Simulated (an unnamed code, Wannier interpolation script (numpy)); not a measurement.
# Strain and the Hall conductivities of Fe, part 2 of 2

Aim: follow the Hall conductivities of Fe as the cell is strained.

unnamed code; PBEsol, plane waves, spinors with spin–orbit coupling; Wannier interpolation.

So far. Step 5 (SCF on spinors, the unnamed code): The run ends ferromagnetic, in the typed pattern. Step 6 (The Wannier set): The run wrote the overlaps, projections and energies for the next step.

The database entry behind the starting cell differs from later determinations by our own check (an axis about 0.7 % long against later determinations), so it need not match the best structure at ambient conditions.

## (7) Interpolation on dense meshes

Level of this step: Wannier interpolation of PBEsol plane-wave DFT on spinors with spin-orbit coupling, norm-conserving fully relativistic potentials; rigid bands, intrinsic parts; majority spin along the axis (Wannier interpolation script (numpy)).

The script again builds its own model from the overlaps and sums it.

The input, berry.in:

```
seed = w
model = projections
fermi_energy = 17.12304
temperature = 300
threads = 2
electrons = 8
moments = 0.000 0.000 2.263
meshes = 28 28 28  56 56 56  91 91 91
reduce_mesh = true
outer_window = 8.79 61.13
frozen_window = 8.79 20.12
subspace_iterations = 15
spread_steps = 150
start = atomic
broadening = 0.1
plane = -0.5 -0.5 -0.0  1 0 0  0 1 0
plane_points = 61
node_window = 0.2
node_mesh = 14
tight_binding_limit = true
bands_file = bands.tsv
path = 0 0 0  0 -0 0.5  0.25 0.25 0.25  -0 0.5 0  0 0 0  0.5 0.5 -0.5
check_window = 1.5
```

Started as:

```sh
> python berry.py berry.in
```

Numbers of over 12 decimals in the logs are rounded to 6 here.

Output:

```text
Wannier interpolation of Berry-phase quantities

 bands 44, functions 18, k-points 343 (7 7 7), neighbours 12
 states in the outer window: 28 to 35; frozen: 10 to 12
 subspace: Omega_I = 10.8645 A^2 after 15 iterations; least singular value of the projections 7.70e-02; spread descent 15 steps; share on the trial orbitals 0.9913
 total spread 17.6606 A^2
   n      centre (A)                     spread (A^2)
   1    0.0000    0.0000    0.0000     1.4084
   2    0.0000    0.0000    0.0000     1.4480
   3    0.0000    0.0000    0.0000     1.6373
   4    0.0000    0.0000    0.0000     1.7024
   5    0.0000    0.0000    0.0000     1.6256
   6    0.0000    0.0000    0.0000     1.6824
[...]
sums are averaged over 16 operations of the point group (8 with time reversal)
 Fermi level of the model for 8 electrons at 300 K: 17.1086 eV (-14 meV from the typed one)

 bands on the path within 1.5 eV of the Fermi level: miss against the run's own, r.m.s. 11.2 meV, largest 55 meV (735 levels)
 model ready after 20 s

 anomalous Hall conductivity at the Fermi level (S/cm)
   mesh            T = 0: yz          zx          xy    |  T: yz          zx          xy       seconds   points summed
   28   28   28          0.0         0.0      -594.3  |         0.0         0.0      -544.3      10.7     21952
   56   56   56          0.0         0.0     -1268.9  |         0.0         0.0      -485.2      10.0     20237
   91   91   91          0.0         0.0      -655.5  |         0.0         0.0      -662.7      33.7     67228
 mesh 28 28 28: spin Hall z:xy x:yz y:zx     118.8     658.5     587.5; orbital    2205.9    2121.8    2021.3; Nernst   0.000   0.000  -0.894
 mesh 56 56 56: spin Hall z:xy x:yz y:zx     269.6    1014.8     840.4; orbital    2453.1    2184.0    2301.1; Nernst   0.000   0.000   9.776
 mesh 91 91 91: spin Hall z:xy x:yz y:zx     150.8     603.4     675.9; orbital    2242.4    2191.7    2064.9; Nernst   0.000   0.000  -0.930
 without the off-diagonal position elements, mesh 56 56 56, at T:         0.0         0.0      -480.2
 largest part removed by the averaging on the shifted mesh 28 28 28 (noise of model and mesh): ahc 17, shc 340, ohc 45

 at the Fermi level, T = 300 K: states below 8.000, density of states 1.159 /eV a cell
 anomalous Nernst conductivity yz zx xy (A/(m K)):     0.000     0.000    -0.930
 plasma energies xx yy zz (eV):    6.200    6.200    6.145
 spin moment of the model (muB):    0.000    0.000    2.330
 orbital moment about the atoms (muB):   0.0000   0.0000   0.0542
 spin Hall conductivity ((hbar/e) S/cm); rows current, columns field
   x         0.0        0.0        0.0
             0.0        0.0      603.4
             0.0     -675.9        0.0
   y         0.0        0.0     -603.4
             0.0        0.0        0.0
           675.9        0.0        0.0
   z         0.0      150.8        0.0
          -150.8        0.0        0.0
             0.0        0.0        0.0
 orbital (atom-centred) Hall conductivity ((hbar/e) S/cm); rows current, columns field
   x         0.0        0.0        0.0
             0.0        0.0     2191.7
             0.0    -2064.9        0.0
   y         0.0        0.0    -2191.7
             0.0        0.0        0.0
          2064.9        0.0        0.0
   z         0.0     2242.4        0.0
         -2242.4        0.0        0.0
             0.0        0.0        0.0
[...]
curvature map on 61 x 61 points: largest |Omega| x y z (A^2)       12.5       12.5       11.9

 touching points of neighbouring bands within 0.2 eV: 17 found (6 s; the search isn't exhaustive)
    k (fractional)              lower band  E-EF (eV)  Chern number
   0.3960  -0.3960   0.2205        7      -0.148 line or unresolved
  -0.3960   0.3960   0.2205        7      -0.148 line or unresolved
   0.2529  -0.2529  -0.4654        7       0.131 line or unresolved
  -0.2529   0.2529  -0.4654        7       0.131 line or unresolved
  -0.4450   0.4450  -0.2467        7       0.074 line or unresolved
   0.4450  -0.4450  -0.2467        7       0.074 line or unresolved
  -0.4784   0.4784  -0.4338        5      -0.185 line or unresolved
   0.2555  -0.2555   0.4795        7       0.156 line or unresolved
  -0.2555   0.2555   0.4795        7       0.156 line or unresolved
   0.0086  -0.0086   0.0873        9       0.060 line or unresolved
   0.0880  -0.0880   0.0212        9       0.060 line or unresolved
  -0.0880   0.0880   0.0212        9       0.060 line or unresolved
  -0.4467  -0.4467   0.4467        6      -0.093       +1
  -0.4481   0.4481   0.2478        7       0.084 line or unresolved
   0.4481  -0.4481   0.2478        7       0.084 line or unresolved
   0.0224  -0.0224  -0.0881        9       0.060 line or unresolved
  -0.2010  -0.2010   0.2010        9       0.128       -1

 done after 89 s
```

It took 90 s on 2 threads of Arm Neoverse N1, shared host; peak memory 0.63 GiB; 2.5 min of CPU time.

The model follows the run's bands within 1.5 eV of the Fermi energy to 11 meV r.m.s. and 55 meV at worst, inside the 50 and 400 meV that were set as limits.

On the meshes from coarse to fine the Hall conductivity along the spin axis at 300 K reads -544, -485 and -663 S/cm. The last step changes it by about 27 %, so the sum is not converged.

On the meshes from coarse to fine the spin Hall component z:xy at 300 K reads 119, 270 and 151 (hbar/e) S/cm. The last step changes it by about 79 %, so the sum is not converged.

## (8) The other members

The remaining members follow the same steps, on meshes that follow the cell. Their meshes and the values on the three meshes of the zone sum are listed; a run whose values don't stand shows the reason.

```csv
run,SCF mesh,Wannier mesh,finest sum,net moment (μB),"Hall value where the run is magnetic, else spin Hall, on the three meshes"
axial strain +0.080,10×10×10,7×7×7,91×91×91,2.38,"-848, -993, -834"
axial strain -0.040,10×10×10,7×7×7,91×91×91,2.34,"-725, -704, -789"
volume strain -0.030,10×10×10,7×7×7,91×91×91,2.18,"-681, -929, -763"
```

## (9) Side by side

```csv
run,Hall conductivity along the spin axis (S/cm),spin Hall conductivity ((hbar/e) S/cm),"miss along the path near the Fermi energy, r.m.s. (eV)",core-minutes
unstrained,-764,93,0.00700,9.5
axial strain +0.020,-663,151,0.0112,7.2
axial strain +0.080,-834,148,0.0196,7.0
axial strain -0.040,-789,-7,0.00706,7.0
volume strain -0.030,-763,119,0.00620,6.8
```

The runs together. Table of anomalous Hall conductivity by shift of the Fermi energy, zero at the neutral filling:

```csv
shift of the Fermi energy (eV),unstrained (S/cm),axial strain +0.020 (S/cm),axial strain +0.080 (S/cm),axial strain -0.040 (S/cm),volume strain -0.030 (S/cm)
-1.50,253,334,495,147,670
-1.35,556,458,-782,114,1.7
-1.20,-436,-835,-829,-637,-721
-1.05,-1130,-715,-1434,-1922,-1068
-0.90,-1008,-677,-1663,194,-961
-0.75,487,-280,-837,62.8,393
-0.60,360,-140,-498,545,214
-0.45,27.8,-239,-447,134,-256
-0.30,-410,-331,-754,-361,-637
-0.15,-713,-662,-1096,-743,-707
0.00,-764,-663,-834,-789,-763
0.15,-783,-878,-572,-954,-666
0.30,-590,-532,-743,-468,-811
0.45,-400,-455,-633,-397,-435
0.60,-395,-460,-605,-360,-413
0.75,-377,-439,-639,-397,-380
0.90,-366,-419,-613,-349,-391
1.05,-363,-410,-609,-398,-388
1.20,-394,-415,-690,-371,-423
1.35,-413,-456,-395,-372,-439
1.50,-465,-441,-138,-340,-453
```

## (10) Results

```
Hall conductivity along the spin axis, unstrained           : -764 S/cm, in doubt
Hall conductivity along the spin axis, axial strain +0.020  : -663 S/cm, in doubt
Hall conductivity along the spin axis, axial strain +0.080  : -834 S/cm, in doubt
Hall conductivity along the spin axis, axial strain -0.040  : -789 S/cm, in doubt
Hall conductivity along the spin axis, volume strain -0.030 : -763 S/cm, in doubt
```

In words: The Hall conductivity along the spin axis spans -834 to -663, but some of these values are in doubt, so no trend is shown. In doubt for unstrained: the Hall value (not converged in the mesh) and the spin Hall value (not converged in the mesh; on the coarsest mesh the averaging over the point group removed a part that isn't small against it). In doubt for axial strain +0.020: the Hall value (not converged in the mesh) and the spin Hall value (not converged in the mesh; on the coarsest mesh the averaging over the point group removed a part that isn't small against it). In doubt for axial strain +0.080: the Hall value (not converged in the mesh) and the spin Hall value (not converged in the mesh; on the coarsest mesh the averaging over the point group removed a part that isn't small against it). In doubt for axial strain -0.040: the Hall value (not converged in the mesh) and the spin Hall value (on the coarsest mesh the averaging over the point group removed a part that isn't small against it). In doubt for volume strain -0.030: the Hall value (not converged in the mesh) and the spin Hall value (not converged in the mesh; on the coarsest mesh the averaging over the point group removed a part that isn't small against it). The net moments of the self-consistent runs, an atom, are 2.26 μB (unstrained), 2.29 μB (axial strain +0.020), 2.38 μB (axial strain +0.080), 2.34 μB (axial strain -0.040) and 2.18 μB (volume strain -0.030). The last mesh step of the sums reaches 178 S/cm, and differences under that aren't resolved. The key l_leaves_out is set in some of the runs alone, so the orbital Hall values in their logs rest on different operators. Some of the Wannier steps also ran the program's own minimisation, which adds to their cost and isn't used in the sums. Axial strain changes the main axis by the stated share at fixed volume. Only the intrinsic part is computed; wherever there are carriers, scattering adds side-jump and skew parts of either sign. The typed magnetic state was kept.

[Logs and program files are shortened in this print: banners, set-up blocks, solver, clock and traceback lines can be left out without a mark of their own.]

[Logs are printed without paths, hosts, clocks, repeated set-up lines and the standing remarks that a program may print on its own settings, such as how far it seeks lower states.]

[Hosts, paths, dates, database ids (printed as entryN), source tags and the programs' standing remarks are cut or masked in the printed files.]

[Where a cell is said to come from a database of computed structures, the database is the Materials Project.]

[Lattice constants of own cells that a recipe calls measured were typed without a cited source.]
